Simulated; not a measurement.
# SrSi2 with S on a Si site: unfolded bands, part 2 of 4

Wanted: the spectral function A(k,E) of SrSi2 with S on a Si site along the parent's path.

DFT, LDA, plane-wave PAW, default files, scalar-relativistic.

So far. Step 2 (The host crystal): At this lattice the functional leaves a pressure of -3.1 GPa, which narrows the bands against the functional's own equilibrium. At the Fermi level the DOS is 1.86 states/eV a cell.

### Step 3. Relaxation

System of this step: Sr8Si15S. The cell holds 24 atoms: 8 Sr, 15 Si and 1 S. Its edges and angles: a = 6.264 Å, b = 9.846 Å, c = 9.846 Å, α = 101.0°, β = 71.5°, γ = 108.5°. It derives from SrSi2. How the cell was made: dopant; site: Si; dopant: S. Nearest the centre at fractional (0.084, 0.209, 0.541): S14 at 0.00 Å, Si18 at 2.32 Å, Si23 at 2.49 Å, Si22 at 2.49 Å, Sr4 at 3.19 Å, Sr1 at 3.19 Å, Sr8 at 3.34 Å, Sr7 at 3.34 Å.

Atoms near a foreign or missing neighbour move off the ideal sites, so they are relaxed first.

Input file input.yaml:

```yaml
crystal:
  lattice:
    - [4.429, 4.429, 0.0]
    - [2.2145, -6.6435, 6.921]
    - [6.6435, -2.2145, -6.921]
  atoms:
    - { symbol: Sr, position: [0.0, 0.5, 0.5] }
    - { symbol: Sr, position: [0.5, 0.75, 0.75] }
    - { symbol: Sr, position: [0.0, 0.0, 0.0] }
    - { symbol: Sr, position: [0.5, 0.25, 0.25] }
    - { symbol: Sr, position: [0.5, 0.625, 0.125] }
    - { symbol: Sr, position: [0.0, 0.875, 0.375] }
    - { symbol: Sr, position: [0.5, 0.125, 0.625] }
    - { symbol: Sr, position: [0.0, 0.375, 0.875] }
    - { symbol: Si, position: [0.58397, 0.08397, 0.91603] }
    - { symbol: Si, position: [0.08397, 0.33397, 0.16603] }
    - { symbol: Si, position: [0.58397, 0.58397, 0.41603] }
    - { symbol: Si, position: [0.08397, 0.83397, 0.66603] }
    - { symbol: Si, position: [0.58397, 0.95897, 0.29103] }
    - { symbol: S, position: [0.08397, 0.20897, 0.54103] }
    - { symbol: Si, position: [0.58397, 0.45897, 0.79103] }
    - { symbol: Si, position: [0.08397, 0.70897, 0.04103] }
    - { symbol: Si, position: [0.41603, 0.79103, 0.45897] }
    - { symbol: Si, position: [0.91603, 0.04103, 0.70897] }
    - { symbol: Si, position: [0.41603, 0.29103, 0.95897] }
    - { symbol: Si, position: [0.91603, 0.54103, 0.20897] }
    - { symbol: Si, position: [0.41603, 0.91603, 0.08397] }
    - { symbol: Si, position: [0.91603, 0.16603, 0.33397] }
    - { symbol: Si, position: [0.41603, 0.41603, 0.58397] }
    - { symbol: Si, position: [0.91603, 0.66603, 0.83397] }
kpoints:
  mp_grid: { grid: [6, 6, 6] }
scf:
  occupations: { method: fermi_dirac, width: 0.05 }
  n_extra_bands: 25
hamiltonian:
  xc: lda
  pseudopotentials: { kind: paw }
output:
  forces: true
relax:
  f_tol: 0.04
  max_steps: 40
```

The run is started by

```bash
$ dft run input.yaml --threads 4 --pin off --max-ram 10240MiB --backend cpu --events-out ev --progress --plain --runs-dir out
```

Numbers of over 12 decimals in the logs are rounded to 6 here.

What it wrote:

```text
[...]
Crystal: 24 atoms, lattice volume = 543.050 Å³
Basis set: ecut = 420 eV, 10649 PW (Γ)
Bands: 98, of which v1, the nominal top of the filled ones, is band 73 counted from 1 (72 counted from 0)
Symmetry: 2 space group operations
[...]
k-points: 68 of 216 (time reversal used)
[...]
SCF iter   1: F=—  HF=-37565.101898 eV  |F-HF|=—  |Δ(HF+E_count)|=         —  Δρ=4.67e-3  dr2=1.64e-1  ethr=1.77e-3  ⟨swp⟩=11.3  Hψ=40880  notcnv=0  defer=361
[...]
SCF iter   6: F=-37565.060015 eV  HF=-37565.060016 eV  |F-HF|=7.68e-7  |Δ(HF+E_count)|=   1.72e-6  Δρ=8.38e-6  dr2=1.10e-6  ethr=8.80e-9  ⟨swp⟩=2.7  Hψ=21915  notcnv=0
SCF 1 converged in 6 iterations: F = -37565.060015 eV  dr2 = 1.10e-6
[...]
relax step   1: F+E_penalty+E_count = -37565.06001526 eV  Δ(F+E_penalty+E_count) = +0.000e0 eV  max|allowed force component| = 8.626e-1 eV/Å  Δτ_max = 0.0000 Å  (6 SCF iters, dr2 threshold 4.00e-5 eV, accepted)
[...]
iter 1 solved again at ethr=1.71e-4 eV; its pass at ethr=3.10e-3 eV (dr2=2.49e-1 eV) is discarded
[...]
SCF iter   5: F=-37565.246793 eV  HF=-37565.246815 eV  |F-HF|=2.16e-5  |Δ(HF+E_count)|=   6.37e-5  Δρ=3.85e-5  dr2=2.84e-5  ethr=3.19e-8  ⟨swp⟩=3.0  Hψ=25463  notcnv=0
SCF 2 converged in 5 iterations: F = -37565.246793 eV  dr2 = 2.84e-5
relax step   2: F+E_penalty+E_count = -37565.24679298 eV  Δ(F+E_penalty+E_count) = -1.868e-1 eV  max|allowed force component| = 7.067e-1 eV/Å  Δτ_max = 0.0839 Å  (5 SCF iters, dr2 threshold 4.65e-5 eV, accepted)
[...]
SCF iter   6: F=-37565.492681 eV  HF=-37565.492682 eV  |F-HF|=1.45e-6  |Δ(HF+E_count)|=   4.42e-6  Δρ=1.37e-5  dr2=2.42e-6  ethr=2.14e-8  ⟨swp⟩=4.4  Hψ=21092  notcnv=0
SCF 3 converged in 6 iterations: F = -37565.492681 eV  dr2 = 2.42e-6
[...]
relax step   3: F+E_penalty+E_count = -37565.49268068 eV  Δ(F+E_penalty+E_count) = -2.459e-1 eV  max|allowed force component| = 3.581e-1 eV/Å  Δτ_max = 0.1963 Å  (6 SCF iters, dr2 threshold 3.12e-5 eV, accepted)
[...]
relax step   4: F+E_penalty+E_count = -37565.57707771 eV  Δ(F+E_penalty+E_count) = -8.440e-2 eV  max|allowed force component| = 2.158e-1 eV/Å  Δτ_max = 0.1918 Å  (6 SCF iters, dr2 threshold 3.29e-5 eV, accepted)
[...]
relax step   5: F+E_penalty+E_count = -37565.59308038 eV  Δ(F+E_penalty+E_count) = -1.600e-2 eV  max|allowed force component| = 1.215e-1 eV/Å  Δτ_max = 0.0782 Å  (5 SCF iters, dr2 threshold 1.20e-5 eV, accepted)
[...]
relax step   6: F+E_penalty+E_count = -37565.59947860 eV  Δ(F+E_penalty+E_count) = -6.398e-3 eV  max|allowed force component| = 2.104e-2 eV/Å  Δτ_max = 0.0289 Å  (5 SCF iters, dr2 threshold 4.68e-6 eV, accepted)
[...]
SCF iter   3: F=-37565.599479 eV  HF=-37565.599479 eV  |F-HF|=1.74e-8  |Δ(HF+E_count)|=   3.77e-8  Δρ=8.58e-7  dr2=2.15e-8  ethr=6.85e-11  ⟨swp⟩=3.0  Hψ=23066  notcnv=0
SCF 7 converged in 3 iterations: F = -37565.599479 eV  dr2 = 2.15e-8
relax step   7: F+E_penalty+E_count = -37565.59947890 eV  Δ(F+E_penalty+E_count) = -2.940e-7 eV  max|allowed force component| = 2.078e-2 eV/Å  Δτ_max = 0.0000 Å  (3 SCF iters, accepted)
NSCF: frozen V_eff on 68 k-points
the band table was solved once a step of the walk had ended and its energy, with any forces and stress, was formed, with the checks that follow a solve (38398 applications of the Hamiltonian). They found nothing against the state; the energy, forces and stress were not computed again (output.eigenvalues in the input reference)
SCF converged after 3 iterations
Free energy (F): -37565.599479 eV
[...]
Internal energy: -37565.542483 eV  (E = F + TS)
E sigma→0 (E₀):  -37565.570981 eV
Entropy (-TS):   -0.056995 eV (-2.375 meV/atom)
Fermi energy:    8.178760 eV
[...]
--- Forces (eV/Å), atoms counted from 1 ---
  atom   1  Sr    -0.00707578    -0.01143778    -0.00251850
  atom   2  Sr    -0.00568266    -0.00036520     0.00285783
  atom   3  Sr     0.00568266     0.00036520     0.00285783
  atom   4  Sr     0.00707578     0.01143778    -0.00251850
  atom   5  Sr     0.00000000     0.00000000    -0.00164165
  atom   6  Sr    -0.00279404    -0.00261455    -0.01046238
  atom   7  Sr     0.00000000     0.00000000    -0.02077855
  atom   8  Sr     0.00279404     0.00261455    -0.01046238
  atom   9  Si     0.00163124    -0.00567818     0.00503891
  atom  10  Si     0.00560465    -0.00713845     0.00722591
  atom  11  Si    -0.00560465     0.00713845     0.00722591
  atom  12  Si    -0.00163124     0.00567818     0.00503891
  atom  13  Si    -0.00339497    -0.00590332     0.00594167
  atom  14  S      0.00000000     0.00000000     0.01519492
  atom  15  Si     0.00339497     0.00590332     0.00594167
  atom  16  Si     0.00000000     0.00000000    -0.01932956
  atom  17  Si    -0.00396510     0.00279667    -0.00411485
  atom  18  Si     0.00000000     0.00000000    -0.00871580
  atom  19  Si     0.00396510    -0.00279667    -0.00411485
  atom  20  Si     0.00000000     0.00000000    -0.00395608
  atom  21  Si    -0.01258697    -0.00378215     0.00089964
  atom  22  Si     0.00483318    -0.01084096     0.01475743
  atom  23  Si    -0.00483318     0.01084096     0.01475743
  atom  24  Si     0.01258697     0.00378215     0.00089964
  max |Σ_I F_I| component: 2.46e-5 eV/Å
--- Band table (eV; the first three rows and the last of 68) ---
  k-point 0: bands = [... 69 lower, 7.0031, 7.1278, 7.3150, 8.5632, 8.6170, 8.7594, 9.2563, 9.4250, ... 21 higher]
  k-point 1: bands = [... 69 lower, 7.1033, 7.2513, 7.4523, 8.3318, 8.6417, 8.8594, 9.0035, 9.2332, ... 21 higher]
  k-point 2: bands = [... 69 lower, 7.2896, 7.4245, 7.6565, 8.0821, 8.5012, 8.8157, 8.9939, 9.2310, ... 21 higher]
  k-point 67: bands = [... 69 lower, 7.4195, 7.5935, 7.6550, 8.0410, 8.2335, 8.4469, 8.4999, 9.2299, ... 21 higher]
--- Relaxed structure (7 steps of the walk, 7 accepted, 0 SCFs on fresh bases) ---
  F+E_penalty+E_count = -37565.59947890 eV   max|allowed force component| = 2.078e-2 eV/Å
  atoms:
    - { symbol: Sr, position: [0.017099, 0.492787, 0.495759] }
    - { symbol: Sr, position: [0.497909, 0.745566, 0.750560] }
    - { symbol: Sr, position: [-0.002903, -0.000560261, 0.0044341] }
    - { symbol: Sr, position: [0.479929, 0.254241, 0.257213] }
    - { symbol: Sr, position: [0.500612, 0.625612, 0.124388] }
    - { symbol: Sr, position: [-0.00269305, 0.886805, 0.377595] }
    - { symbol: Sr, position: [0.503565, 0.128565, 0.621435] }
    - { symbol: Sr, position: [0.011903, 0.372405, 0.863195] }
    - { symbol: Si, position: [0.579211, 0.090370, 0.918131] }
    - { symbol: Si, position: [0.077247, 0.338486, 0.161153] }
    - { symbol: Si, position: [0.600086, 0.588847, 0.411514] }
    - { symbol: Si, position: [0.093028, 0.831869, 0.659630] }
    - { symbol: Si, position: [0.565419, 0.957886, 0.284613] }
    - { symbol: S, position: [0.051035, 0.176035, 0.573965] }
    - { symbol: Si, position: [0.607854, 0.465387, 0.792114] }
    - { symbol: Si, position: [0.085890, 0.710890, 0.039110] }
    - { symbol: Si, position: [0.429325, 0.794016, 0.456131] }
    - { symbol: Si, position: [0.895750, 0.020750, 0.729250] }
    - { symbol: Si, position: [0.408560, 0.293869, 0.955984] }
    - { symbol: Si, position: [0.918515, 0.543515, 0.206485] }
    - { symbol: Si, position: [0.411125, 0.914442, 0.078147] }
    - { symbol: Si, position: [0.888400, 0.160986, 0.314621] }
    - { symbol: Si, position: [0.457965, 0.435379, 0.589014] }
    - { symbol: Si, position: [0.925169, 0.671853, 0.835558] }
```

It took 6.7 min on 4 threads of Arm Neoverse V2, shared host; peak memory 2.9 GiB.

Relaxation path:

```
step  energy less that of the first step (eV)  largest force component (eV/Å)
   1                                   0.0000                          0.8626
   2                                  -0.1868                          0.7067
   3                                  -0.4327                          0.3581
   4                                  -0.5171                          0.2158
   5                                  -0.5331                          0.1215
   6                                  -0.5395                          0.0210
   7                                  -0.5395                          0.0208
```

The run keeps the 2 symmetry operations that it works with, so distortions that break them were not tested.

The atoms that moved most (Å):

```
atom      dx      dy      dz  length
 S14   0.000   0.000  -0.456   0.456
Si22  -0.262  -0.046   0.099   0.284
Si23   0.262   0.046   0.099   0.284
Si18   0.000   0.000  -0.281   0.281
Si15   0.127   0.061   0.037   0.146
Si13  -0.127  -0.061   0.037   0.146
 Sr1   0.032   0.133  -0.021   0.138
 Sr4  -0.032  -0.133  -0.021   0.138
```

This step gave:

- free energy: -37565.5995 eV
- energy at zero smearing: -37565.5710 eV
- smearing term TS: 0.05700 eV
- Fermi energy: 8.179 eV
- symmetry operations: 2

The relaxation ends 22 meV an atom lower, with a largest force component of 0.021 eV/Å.

### Step 4. Unfolding onto the small cell

The supercell folds the bands of 4 small cells together. Projecting each state on the small cell's wave vectors undoes that and gives the initial-state part of what angle-resolved photoemission maps, without matrix elements.

Input file input.yaml:

```yaml
crystal:
  lattice:
    - [4.429, 4.429, 0.0]
    - [2.2145, -6.6435, 6.921]
    - [6.6435, -2.2145, -6.921]
  atoms:
    - { symbol: Sr, position: [0.0170990362, 0.4927871572, 0.4957587403] }
    - { symbol: Sr, position: [0.497908633, 0.7455658953, 0.7505602615] }
    - { symbol: Sr, position: [-0.0029029992, -0.0005602615, 0.0044341047] }
    - { symbol: Sr, position: [0.4799293807, 0.2542412597, 0.2572128428] }
    - { symbol: Sr, position: [0.500612492, 0.625612492, 0.124387508] }
    - { symbol: Sr, position: [-0.0026930492, 0.8868050657, 0.3775951724] }
    - { symbol: Sr, position: [0.5035653116, 0.1285653116, 0.6214346884] }
    - { symbol: Sr, position: [0.0119029425, 0.3724048276, 0.8631949343] }
    - { symbol: Si, position: [0.5792106786, 0.0903696862, 0.9181308817] }
    - { symbol: Si, position: [0.0772471161, 0.3384862622, 0.1611531014] }
    - { symbol: Si, position: [0.6000860447, 0.5888468986, 0.4115137378] }
    - { symbol: Si, position: [0.0930281259, 0.8318691183, 0.6596303138] }
    - { symbol: Si, position: [0.5654190894, 0.957886177, 0.2846133646] }
    - { symbol: S, position: [0.051034554, 0.176034554, 0.573965446] }
    - { symbol: Si, position: [0.6078537229, 0.4653866354, 0.792113823] }
    - { symbol: Si, position: [0.085889594, 0.710889594, 0.039110406] }
    - { symbol: Si, position: [0.4293250689, 0.7940156802, 0.4561306646] }
    - { symbol: Si, position: [0.8957498824, 0.0207498824, 0.7292501176] }
    - { symbol: Si, position: [0.4085599468, 0.2938693354, 0.9559843198] }
    - { symbol: Si, position: [0.918514624, 0.543514624, 0.206485376] }
    - { symbol: Si, position: [0.4111254309, 0.9144415192, 0.0781469924] }
    - { symbol: Si, position: [0.8883997967, 0.1609862807, 0.3146210029] }
    - { symbol: Si, position: [0.4579654811, 0.4353789971, 0.5890137193] }
    - { symbol: Si, position: [0.9251690959, 0.6718530076, 0.8355584808] }
kpoints:
  mp_grid: { grid: [6, 6, 6] }
scf:
  occupations: { method: fermi_dirac, width: 0.05 }
  n_extra_bands: 27
hamiltonian:
  xc: lda
  pseudopotentials: { kind: paw }
output:
  forces: true
  stress: true
  dos:
    projected:
      site_lists:
        Sr: [0, 1, 2, 3, 4, 5, 6, 7]
        Si: [8, 9, 10, 11, 12, 14, 15, 16, 17, 18, 19, 20, 21, 22, 23]
        S: [13]
    de: 0.05
    e_range: [-30, 12]
    method: { smearing: { sigma: 0.1, scheme: gaussian } }
  eigenstates:
    kpoints:
      - [0.0, 0.0, 0.0]
      - [0.08333333, -0.04166667, 0.04166667]
      - [0.16666667, -0.08333333, 0.08333333]
      - [0.25, -0.125, 0.125]
      - [0.33333333, -0.16666667, 0.16666667]
      - [0.41666667, -0.20833333, 0.20833333]
      # [... 35 more points ...]
      - [0.39270875, -0.30364563, 0.08906313]
      - [0.44881, -0.275595, 0.173215]
    e_range: [-9.0, 4.0]
    unfold: { supercell_matrix: [[1, 1, 2], [-1, 1, -1], [-1, 1, 1]] }
  write_density: true
  write_potential: true
  elf: true
  volumetric_format: npy
```

What it wrote:

```text
[...]
Crystal: 24 atoms, lattice volume = 543.050 Å³
Basis set: ecut = 420 eV, 10649 PW (Γ)
Bands: 100, of which v1, the nominal top of the filled ones, is band 73 counted from 1 (72 counted from 0)
Symmetry: 2 space group operations
[...]
k-points: 68 of 216 (time reversal used)
[...]
SCF iter   1: F=—  HF=-37565.639790 eV  |F-HF|=—  |Δ(HF+E_count)|=         —  Δρ=4.79e-3  dr2=1.20e-1  ethr=1.77e-3  ⟨swp⟩=10.5  Hψ=41367  notcnv=0  defer=479
[...]
SCF iter   8: F=-37565.599479 eV  HF=-37565.599479 eV  |F-HF|=4.15e-9  |Δ(HF+E_count)|=   2.98e-8  Δρ=6.27e-7  dr2=5.48e-9  ethr=6.85e-11  ⟨swp⟩=9.0  Hψ=40655  notcnv=0
SCF 1 converged in 8 iterations: F = -37565.599479 eV  dr2 = 5.48e-9
[...]
SCF converged after 8 iterations
Free energy (F): -37565.599479 eV
[...]
Internal energy: -37565.542483 eV  (E = F + TS)
E sigma→0 (E₀):  -37565.570981 eV
Entropy (-TS):   -0.056996 eV (-2.375 meV/atom)
Fermi energy:    8.178762 eV
[...]
--- Forces (eV/Å), atoms counted from 1 ---
  atom   1  Sr    -0.00708490    -0.01142194    -0.00256948
  atom   2  Sr    -0.00569874    -0.00035958     0.00285237
  atom   3  Sr     0.00569874     0.00035958     0.00285237
  atom   4  Sr     0.00708490     0.01142194    -0.00256948
  atom   5  Sr     0.00000000     0.00000000    -0.00163418
  atom   6  Sr    -0.00278255    -0.00264767    -0.01043379
  atom   7  Sr     0.00000000     0.00000000    -0.02074455
  atom   8  Sr     0.00278255     0.00264767    -0.01043379
  atom   9  Si     0.00163015    -0.00568081     0.00503920
  atom  10  Si     0.00560627    -0.00714113     0.00723253
  atom  11  Si    -0.00560627     0.00714113     0.00723253
  atom  12  Si    -0.00163015     0.00568081     0.00503920
  atom  13  Si    -0.00339520    -0.00590880     0.00594085
  atom  14  S      0.00000000     0.00000000     0.01518705
  atom  15  Si     0.00339520     0.00590880     0.00594085
  atom  16  Si     0.00000000     0.00000000    -0.01933192
  atom  17  Si    -0.00395557     0.00279884    -0.00411982
  atom  18  Si     0.00000000     0.00000000    -0.00873151
  atom  19  Si     0.00395557    -0.00279884    -0.00411982
  atom  20  Si     0.00000000     0.00000000    -0.00396091
  atom  21  Si    -0.01259136    -0.00378566     0.00090600
  atom  22  Si     0.00483535    -0.01084497     0.01476111
  atom  23  Si    -0.00483535     0.01084497     0.01476111
  atom  24  Si     0.01259136     0.00378566     0.00090600
  max |Σ_I F_I| component: 1.93e-6 eV/Å
--- Stress (GPa, compression-positive) ---
       -1.466038      -0.065637       0.000000
       -0.065637      -2.648531       0.000000
        0.000000       0.000000      -1.971535
  P = ⅓ Tr σ = -2.0287 GPa (-20.287 kbar)
--- Band table (eV; the first three rows and the last of 68) ---
  k-point 0: bands = [... 69 lower, 7.0031, 7.1278, 7.3150, 8.5632, 8.6170, 8.7594, 9.2563, 9.4250, ... 23 higher]
  k-point 1: bands = [... 69 lower, 7.1033, 7.2513, 7.4523, 8.3318, 8.6417, 8.8593, 9.0035, 9.2332, ... 23 higher]
  k-point 2: bands = [... 69 lower, 7.2896, 7.4245, 7.6565, 8.0821, 8.5012, 8.8157, 8.9939, 9.2310, ... 23 higher]
  k-point 67: bands = [... 69 lower, 7.4195, 7.5935, 7.6550, 8.0410, 8.2335, 8.4469, 8.4999, 9.2299, ... 23 higher]
```

Elapsed: 4.3 min, on 4 threads; peak memory 3.4 GiB.

Numbers from this step:

```yaml
pressure: -2.029 GPa
share_of_occupied_states_in_no_projected_shell: 0.0268 of the occupied states in the window
dos_at_the_fermi_level: 6.888 states/eV/cell
```

A(k,E), total over k along the path and E. Zero: Fermi level.

Values in eV⁻¹, 12 rows by 16 columns, each cell a mean:
```
2.62 2.13 1.53 1.61 1.31 0.93 1.28 2.07 2.47 2.59 2.58 2.66 2.53 2.52 2.56 3.04
2.69 1.42 1.91 1.60 0.88 0.49 1.44 1.41 1.72 2.21 2.74 2.06 1.94 2.17 1.55 1.63
1.86 2.96 1.82 1.06 1.12 1.21 1.13 0.70 0.67 1.82 1.86 2.18 2.00 1.11 0.69 0.72
1.02 1.44 1.17 0.37 0.30 0.43 0.66 1.44 1.70 1.43 1.00 0.78 0.67 1.11 1.27 0.64
1.09 0.90 1.15 1.13 0.55 0.86 1.52 1.93 1.80 1.15 1.05 1.17 1.07 1.28 1.79 2.18
2.62 1.74 1.38 1.81 2.52 1.98 1.13 0.72 0.74 1.52 2.59 2.38 2.47 2.27 1.69 1.39
1.55 1.09 1.00 1.07 1.07 1.33 1.45 1.56 1.81 1.83 1.68 1.91 1.40 1.19 0.98 1.06
0.93 1.32 1.15 1.42 1.36 1.32 1.33 1.25 1.00 0.78 0.85 0.84 1.00 0.95 1.23 1.28
0.15 0.62 1.01 0.41 0.30 0.30 0.36 0.51 0.64 0.68 0.17 0.18 0.75 1.15 0.88 0.91
0.14 0.14 0.36 0.70 0.32 0.45 0.79 0.61 0.45 0.21 0.14 0.16 0.59 0.55 0.74 0.36
0.32 0.32 0.20 0.53 1.29 1.07 0.55 0.40 0.45 0.53 0.34 0.54 0.18 0.10 0.22 0.56
0.94 1.09 1.30 0.89 0.31 0.34 0.55 0.78 0.74 0.63 0.88 0.39 0.09 0.09 0.12 0.33
```
Columns: k along the path (Å⁻¹) from 0 to 3.77 (not evenly spaced); rows upwards: E (eV) from -8.7 to 3.59.

(Continued in part 3 of 4.)

[Logs are printed without paths, hosts, clocks, repeated set-up lines and the standing remarks that a program may print on its own settings, such as how far it seeks lower states.]

[Hosts, paths, dates, database ids (printed as entryN), source tags and the programs' standing remarks are cut or masked in the printed files.]

[Maps of the electrostatic potential energy from the program leave out the sawtooth potential of an applied field or a dipole correction, so their vacuum need not be flat; work functions include it.]
